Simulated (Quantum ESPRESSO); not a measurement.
# NaCl (Fm-3m): phonons against volume, part 3 of 8

Which modes of NaCl drive its thermal expansion?

Experimental results on record:
- volume expansion coefficient 121.2 1e-6/K near room temperature (given in “Descriptors for thermal expansion in solids”, 2017, arXiv:1701.03966)
- volume expansion coefficient 119.1 1e-6/K and heat capacity C_P per formula unit 50.54 J/mol/K near room temperature (given in “High-Throughput Prediction of Finite-Temperature Properties using the Quasi-Harmonic Approximation”, 2016, arXiv:1603.06924)

Quantum ESPRESSO 7.5; DFT PBEsol, scalar-relativistic, plane waves, GBRV ultrasoft pseudopotentials.

So far. Step 2 (Probe on a coarse mesh): The start is under -0.16 GPa at this level and looks like an insulator or semiconductor on this mesh. Step 3 (Finding the static equilibrium): After the last step pw.x solved the final cell once more on a basis chosen for it, which moves the energy without moving the atoms.

The database entry behind the starting cell differs from later determinations by our own check (an axis about 0.4 % short against later determinations), so it need not match the best structure at ambient conditions.

## (4) Ground state at this cell

A tight ground state at this cell gives the energy of this member; its pressure is the stress at this cutoff, which can carry an offset from the finite basis.

Input file scf.in:

```
 &control
    calculation='scf',
    prefix='x',
    outdir='./tmp',
    pseudo_dir='./pseudo',
    tprnfor=.true.,
    tstress=.true.,
 /
 &system
    ibrav=0,
    nat=2,
    ntyp=2,
    ecutwfc=45.0,
    ecutrho=270.0,
    occupations='fixed',
    nbnd=10,
 /
 &electrons
    conv_thr=1.0d-12,
    mixing_beta=0.7,
    electron_maxstep=100,
 /
ATOMIC_SPECIES
 Na     22.9898  Na.upf
 Cl     35.4500  Cl.upf
CELL_PARAMETERS angstrom
     0.000000000    2.804041805    2.804041805
     2.804041805    0.000000000    2.804041805
     2.804041805    2.804041805    0.000000000
ATOMIC_POSITIONS crystal
 Na     0.000000000   0.000000000   0.000000000
 Cl     0.500000000   0.500000000   0.500000000
K_POINTS automatic
 8 8 8 0 0 0
```

The run is started by

```
$ OMP_NUM_THREADS=1 mpirun -n 8 pw.x -nk 8 -in scf.in > scf.out
```

Log:

```text
[banner, memory and clock lines left out]
Program PWSCF v.7.5

     Message from routine setup:
     using ibrav=0 with symmetry is DISCOURAGED, use correct ibrav instead

     G-vector sticks info

     bravais-lattice index     =            0
     lattice parameter (alat)  =       7.4937  a.u.
     unit-cell volume          =     297.5638 (a.u.)^3
     number of atoms/cell      =            2
     number of atomic types    =            2
     number of electrons       =        16.00
     number of Kohn-Sham states=           10
     kinetic-energy cutoff     =      45.0000  Ry
     charge density cutoff     =     270.0000  Ry
     scf convergence threshold =      1.0E-12
     mixing beta               =       0.7000
     number of iterations used =            8  plain     mixing
     Exchange-correlation= SLA  PW   PSX  PSC
                           (   1   4  10   8   0   0   0)

     celldm(1)=   7.493735  celldm(2)=   0.000000  celldm(3)=   0.000000
     celldm(4)=   0.000000  celldm(5)=   0.000000  celldm(6)=   0.000000

     crystal axes: (cart. coord. in units of alat)
               a(1) = (   0.000000   0.707107   0.707107 )
               a(2) = (   0.707107   0.000000   0.707107 )
               a(3) = (   0.707107   0.707107   0.000000 )

     reciprocal axes: (cart. coord. in units 2 pi/alat)
               b(1) = ( -0.707107  0.707107  0.707107 )
               b(2) = (  0.707107 -0.707107  0.707107 )
               b(3) = (  0.707107  0.707107 -0.707107 )

     PseudoPot. # 1 for Na read from file:
     ./pseudo/Na.upf
     Pseudo is Ultrasoft, Zval =  9.0
     Using radial grid of  819 points,  5 beta functions with:
                l(1) =   0
                l(2) =   0
                l(3) =   1
                l(4) =   1
                l(5) =   2
     Q(r) pseudized with  8 coefficients,  rinner =    1.250   1.250   1.250
                                                       1.250   1.250

     PseudoPot. # 2 for Cl read from file:
     ./pseudo/Cl.upf
     Pseudo is Ultrasoft + core correction, Zval =  7.0
     Using radial grid of  909 points,  6 beta functions with:
                l(1) =   0
                l(2) =   0
                l(3) =   1
                l(4) =   1
                l(5) =   2
                l(6) =   2
     Q(r) pseudized with  8 coefficients,  rinner =    1.300   1.300   1.300
                                                       1.300   1.300

     atomic species   valence    mass     pseudopotential
     Na                9.00    22.98980     Na( 1.00)
     Cl                7.00    35.45000     Cl( 1.00)

     48 Sym. Ops., with inversion, found

   Cartesian axes

     site n.     atom                  positions (alat units)
         1        Na     tau(   1) = (   0.0000000   0.0000000   0.0000000  )
         2        Cl     tau(   2) = (   0.7071068   0.7071068   0.7071068  )

     number of k points=    29
                       cart. coord. in units 2pi/alat
        k(    1) = (   0.0000000   0.0000000   0.0000000), wk =   0.0039062
        k(    2) = (   0.0883883   0.0883883  -0.0883883), wk =   0.0312500
        k(    3) = (   0.1767767   0.1767767  -0.1767767), wk =   0.0312500
        k(    4) = (   0.2651650   0.2651650  -0.2651650), wk =   0.0312500
        k(    5) = (  -0.3535534  -0.3535534   0.3535534), wk =   0.0156250
        k(    6) = (   0.1767767   0.0000000   0.0000000), wk =   0.0234375
        k(    7) = (   0.2651650   0.0883883  -0.0883883), wk =   0.0937500
        k(    8) = (   0.3535534   0.1767767  -0.1767767), wk =   0.0937500
        k(    9) = (  -0.2651650  -0.4419417   0.4419417), wk =   0.0937500
        k(   10) = (  -0.1767767  -0.3535534   0.3535534), wk =   0.0937500
        k(   11) = (  -0.0883883  -0.2651650   0.2651650), wk =   0.0937500
        k(   12) = (   0.0000000  -0.1767767   0.1767767), wk =   0.0468750
        k(   13) = (   0.3535534   0.0000000   0.0000000), wk =   0.0234375
        k(   14) = (   0.4419417   0.0883883  -0.0883883), wk =   0.0937500
        k(   15) = (  -0.1767767  -0.5303301   0.5303301), wk =   0.0937500
        k(   16) = (  -0.0883883  -0.4419417   0.4419417), wk =   0.0937500
[...]
k(   22) = (   0.3535534   0.1767767   0.0000000), wk =   0.0937500
        k(   23) = (  -0.2651650  -0.4419417   0.6187184), wk =   0.1875000
        k(   24) = (  -0.1767767  -0.3535534   0.5303301), wk =   0.0937500
        k(   25) = (  -0.1767767  -0.5303301   0.7071068), wk =   0.0937500
        k(   26) = (  -0.0883883  -0.4419417   0.6187184), wk =   0.1875000
        k(   27) = (   0.0000000  -0.3535534   0.5303301), wk =   0.0937500
        k(   28) = (  -0.7071068   0.1767767  -0.0000000), wk =   0.0468750
        k(   29) = (  -0.7071068   0.3535534   0.0000000), wk =   0.0234375

     Dense  grid:    22227 G-vectors     FFT dimensions: (  40,  40,  40)

     Smooth grid:    12051 G-vectors     FFT dimensions: (  36,  36,  36)

     Initial potential from superposition of free atoms

     starting charge      15.9936, renormalised to      16.0000

     negative rho (up, down):  1.508E-02 0.000E+00
     Starting wfcs are    9 randomized atomic wfcs +    1 random wfcs

     per-process dynamical memory:    22.7 Mb

     Self-consistent Calculation

     iteration #  1     ecut=    45.00 Ry     beta= 0.70
     Davidson diagonalization with overlap
     ethr =  1.00E-02,  avg # of iterations =  5.3

     Threshold (ethr) on eigenvalues was too large:
     Diagonalizing with lowered threshold

     Davidson diagonalization with overlap
     ethr =  2.72E-04,  avg # of iterations =  2.5

     negative rho (up, down):  1.552E-02 0.000E+00

     total energy              =    -128.61997955 Ry
     estimated scf accuracy    <       0.04132124 Ry

     iteration #  2     ecut=    45.00 Ry     beta= 0.70
     Davidson diagonalization with overlap
     ethr =  2.58E-04,  avg # of iterations =  2.4

     negative rho (up, down):  1.499E-02 0.000E+00

     total energy              =    -128.63101759 Ry
     estimated scf accuracy    <       0.00867071 Ry

     iteration #  3     ecut=    45.00 Ry     beta= 0.70
     Davidson diagonalization with overlap
     ethr =  5.42E-05,  avg # of iterations =  2.7

     negative rho (up, down):  1.471E-02 0.000E+00

     total energy              =    -128.63267153 Ry
     estimated scf accuracy    <       0.00018778 Ry

     iteration #  4     ecut=    45.00 Ry     beta= 0.70
     Davidson diagonalization with overlap
     ethr =  1.17E-06,  avg # of iterations =  6.0

     negative rho (up, down):  1.475E-02 0.000E+00

     total energy              =    -128.63269833 Ry
     estimated scf accuracy    <       0.00001721 Ry

     iteration #  5     ecut=    45.00 Ry     beta= 0.70
     Davidson diagonalization with overlap
     ethr =  1.08E-07,  avg # of iterations =  2.2

     negative rho (up, down):  1.477E-02 0.000E+00

     total energy              =    -128.63270080 Ry
     estimated scf accuracy    <       0.00000124 Ry

     iteration #  6     ecut=    45.00 Ry     beta= 0.70
     Davidson diagonalization with overlap
     ethr =  7.73E-09,  avg # of iterations =  3.4

     negative rho (up, down):  1.475E-02 0.000E+00

     total energy              =    -128.63270163 Ry
     estimated scf accuracy    <       0.00000035 Ry

     iteration #  7     ecut=    45.00 Ry     beta= 0.70
     Davidson diagonalization with overlap
     ethr =  2.17E-09,  avg # of iterations =  2.1

     negative rho (up, down):  1.475E-02 0.000E+00

     total energy              =    -128.63270168 Ry
     estimated scf accuracy    <          5.1E-09 Ry

     iteration #  8     ecut=    45.00 Ry     beta= 0.70
     Davidson diagonalization with overlap
     ethr =  3.19E-11,  avg # of iterations =  3.6

     negative rho (up, down):  1.475E-02 0.000E+00

     total energy              =    -128.63270169 Ry
     estimated scf accuracy    <          9.0E-10 Ry

     iteration #  9     ecut=    45.00 Ry     beta= 0.70
     Davidson diagonalization with overlap
     ethr =  5.64E-12,  avg # of iterations =  2.1

     negative rho (up, down):  1.475E-02 0.000E+00

     total energy              =    -128.63270169 Ry
     estimated scf accuracy    <          4.3E-11 Ry

     iteration # 10     ecut=    45.00 Ry     beta= 0.70
     Davidson diagonalization with overlap
     ethr =  2.69E-13,  avg # of iterations =  3.4

     negative rho (up, down):  1.475E-02 0.000E+00

     End of self-consistent calculation

          k = 0.0000 0.0000 0.0000 (  1471 PWs)   bands (ev):

   -47.5095 -19.5923 -19.5923 -19.5923 -11.6130   1.0694   1.0694   1.0694
     6.0643  11.9871

          k = 0.0884 0.0884-0.0884 (  1495 PWs)   bands (ev):

   -47.5094 -19.5972 -19.5926 -19.5926 -11.5629   0.6783   1.0259   1.0259
     6.5750  11.4505

          k = 0.1768 0.1768-0.1768 (  1507 PWs)   bands (ev):

   -47.5091 -19.6089 -19.5935 -19.5935 -11.4384  -0.0869   0.9244   0.9244
     7.5502  10.9262

          k = 0.2652 0.2652-0.2652 (  1504 PWs)   bands (ev):

   -47.5087 -19.6205 -19.5943 -19.5943 -11.3083  -0.7160   0.8274   0.8274
     8.0869  11.2612

          k =-0.3536-0.3536 0.3536 (  1502 PWs)   bands (ev):

   -47.5086 -19.6252 -19.5947 -19.5947 -11.2526  -0.9526   0.7885   0.7885
     8.1627  11.7029

          k = 0.1768 0.0000 0.0000 (  1491 PWs)   bands (ev):

   -47.5093 -19.5969 -19.5936 -19.5936 -11.5476   0.6536   0.9663   0.9663
     6.7434  11.1539

          k = 0.2652 0.0884-0.0884 (  1509 PWs)   bands (ev):

   -47.5091 -19.6053 -19.5949 -19.5943 -11.4510   0.0971   0.8559   0.8650
     7.5924  10.6008

          k = 0.3536 0.1768-0.1768 (  1497 PWs)   bands (ev):

   -47.5088 -19.6160 -19.5957 -19.5955 -11.3257  -0.5037   0.7171   0.7615
     8.3546  10.6977

          k =-0.2652-0.4419 0.4419 (  1516 PWs)   bands (ev):

   -47.5086 -19.6224 -19.5969 -19.5957 -11.2458  -0.8311   0.5922   0.7341
     8.5581  11.1605

          k =-0.1768-0.3536 0.3536 (  1508 PWs)   bands (ev):

   -47.5086 -19.6210 -19.5977 -19.5947 -11.2628  -0.7584   0.5618   0.7876
     8.5583  11.2175

          k =-0.0884-0.2652 0.2652 (  1516 PWs)   bands (ev):

   -47.5089 -19.6128 -19.5971 -19.5934 -11.3655  -0.3217   0.6527   0.8945
     8.1901  10.7042

          k = 0.0000-0.1768 0.1768 (  1498 PWs)   bands (ev):

   -47.5092 -19.6029 -19.5950 -19.5926 -11.4892   0.2711   0.8456   0.9950
     7.2587  10.9322

          k = 0.3536 0.0000 0.0000 (  1491 PWs)   bands (ev):

   -47.5089 -19.6062 -19.5968 -19.5968 -11.3965  -0.0560   0.7350   0.7350
     8.0833   9.9710

          k = 0.4419 0.0884-0.0884 (  1517 PWs)   bands (ev):

   -47.5087 -19.6120 -19.5987 -19.5981 -11.3047  -0.3911   0.5488   0.6347
     8.7318   9.7477

          k =-0.1768-0.5303 0.5303 (  1515 PWs)   bands (ev):

   -47.5085 -19.6163 -19.6018 -19.5980 -11.2287  -0.5838   0.2592   0.6084
[...]
k =-0.0884-0.4419 0.4419 (  1515 PWs)   bands (ev):

   -47.5084 -19.6166 -19.6043 -19.5966 -11.2154  -0.5577   0.0683   0.6693
[...]
k = 0.0000-0.3536 0.3536 (  1522 PWs)   bands (ev):

[...]
k = 0.5303-0.0000 0.0000 (  1524 PWs)   bands (ev):

[...]
k =-0.0884-0.6187 0.6187 (  1522 PWs)   bands (ev):

[...]
k = 0.0000-0.5303 0.5303 (  1514 PWs)   bands (ev):

[...]
k =-0.7071 0.0000 0.0000 (  1524 PWs)   bands (ev):

[...]
k = 0.3536 0.1768 0.0000 (  1520 PWs)   bands (ev):

   -47.5088 -19.6106 -19.5985 -19.5949 -11.3570  -0.2432   0.5768   0.8024
     8.4331  10.2304

          k =-0.2652-0.4419 0.6187 (  1514 PWs)   bands (ev):

   -47.5086 -19.6163 -19.6008 -19.5962 -11.2600  -0.5460   0.3435   0.6893
     9.1211  10.5246

          k =-0.1768-0.3536 0.5303 (  1530 PWs)   bands (ev):

   -47.5085 -19.6187 -19.6014 -19.5971 -11.2189  -0.6680   0.2607   0.6335
     9.2412  10.5544

          k =-0.1768-0.5303 0.7071 (  1527 PWs)   bands (ev):

   -47.5085 -19.6135 -19.6019 -19.5995 -11.2384  -0.5048   0.3344   0.5101
     9.1850   9.6325

          k =-0.0884-0.4419 0.6187 (  1519 PWs)   bands (ev):

   -47.5084 -19.6128 -19.6057 -19.6003 -11.1974  -0.4335   0.0094   0.4534
     9.5503  10.1153

          k = 0.0000-0.3536 0.5303 (  1525 PWs)   bands (ev):

   -47.5084 -19.6133 -19.6064 -19.5985 -11.2065  -0.3935  -0.0691   0.5454
     9.9671  10.2224

          k =-0.7071 0.1768-0.0000 (  1520 PWs)   bands (ev):

   -47.5083 -19.6128 -19.6033 -19.6026 -11.1938  -0.5457   0.2404   0.3577
     9.0568   9.4149

          k =-0.7071 0.3536 0.0000 (  1540 PWs)   bands (ev):

   -47.5083 -19.6081 -19.6081 -19.6038 -11.1845  -0.1845  -0.1845   0.2761
     9.8522  10.6106

     highest occupied, lowest unoccupied level (ev):     1.0694    6.0643

!    total energy              =    -128.63270169 Ry
     estimated scf accuracy    <          8.3E-14 Ry

     The total energy is the sum of the following terms:
     one-electron contribution =     -80.96365613 Ry
     hartree contribution      =      45.08021715 Ry
     xc contribution           =     -23.55165384 Ry
     ewald contribution        =     -69.19760886 Ry

     convergence has been achieved in  10 iterations

     negative rho (up, down):  1.475E-02 0.000E+00

     Forces acting on atoms (cartesian axes, Ry/au):

     atom    1 type  1   force =    -0.00000000    0.00000000   -0.00000000
     atom    2 type  2   force =    -0.00000000   -0.00000000    0.00000000

     Total force =     0.000000     Total SCF correction =     0.000000

     Computing stress (Cartesian axis) and pressure

     negative rho (up, down):  1.475E-02 0.000E+00
          total   stress  (Ry/bohr**3)                   (kbar)     P=        0.01
   0.00000009  -0.00000000  -0.00000000            0.01       -0.00       -0.00
  -0.00000000   0.00000009  -0.00000000           -0.00        0.01       -0.00
  -0.00000000  -0.00000000   0.00000009           -0.00       -0.00        0.01

     XML data file, charge density, pseudopotentials, collected wavefunctions
```

It took 3.1 s on 8 MPI ranks of Arm Neoverse V2, shared host; 24 s of CPU time.

On a basis chosen for the relaxed cell the pressure is 0.001 GPa, small enough for phonons.

[end of part 3 of 8]

[Logs are printed without paths, hosts, clocks, repeated set-up lines and the standing remarks that a program may print on its own settings, such as how far it seeks lower states.]

[Hosts, paths, dates, database ids (printed as entryN), source tags and the programs' standing remarks are cut or masked in the printed files.]

[A step with changed settings may run another functional than the one named; its input shows which.]

[Of the runs on displaced cells, only some may be shown.]
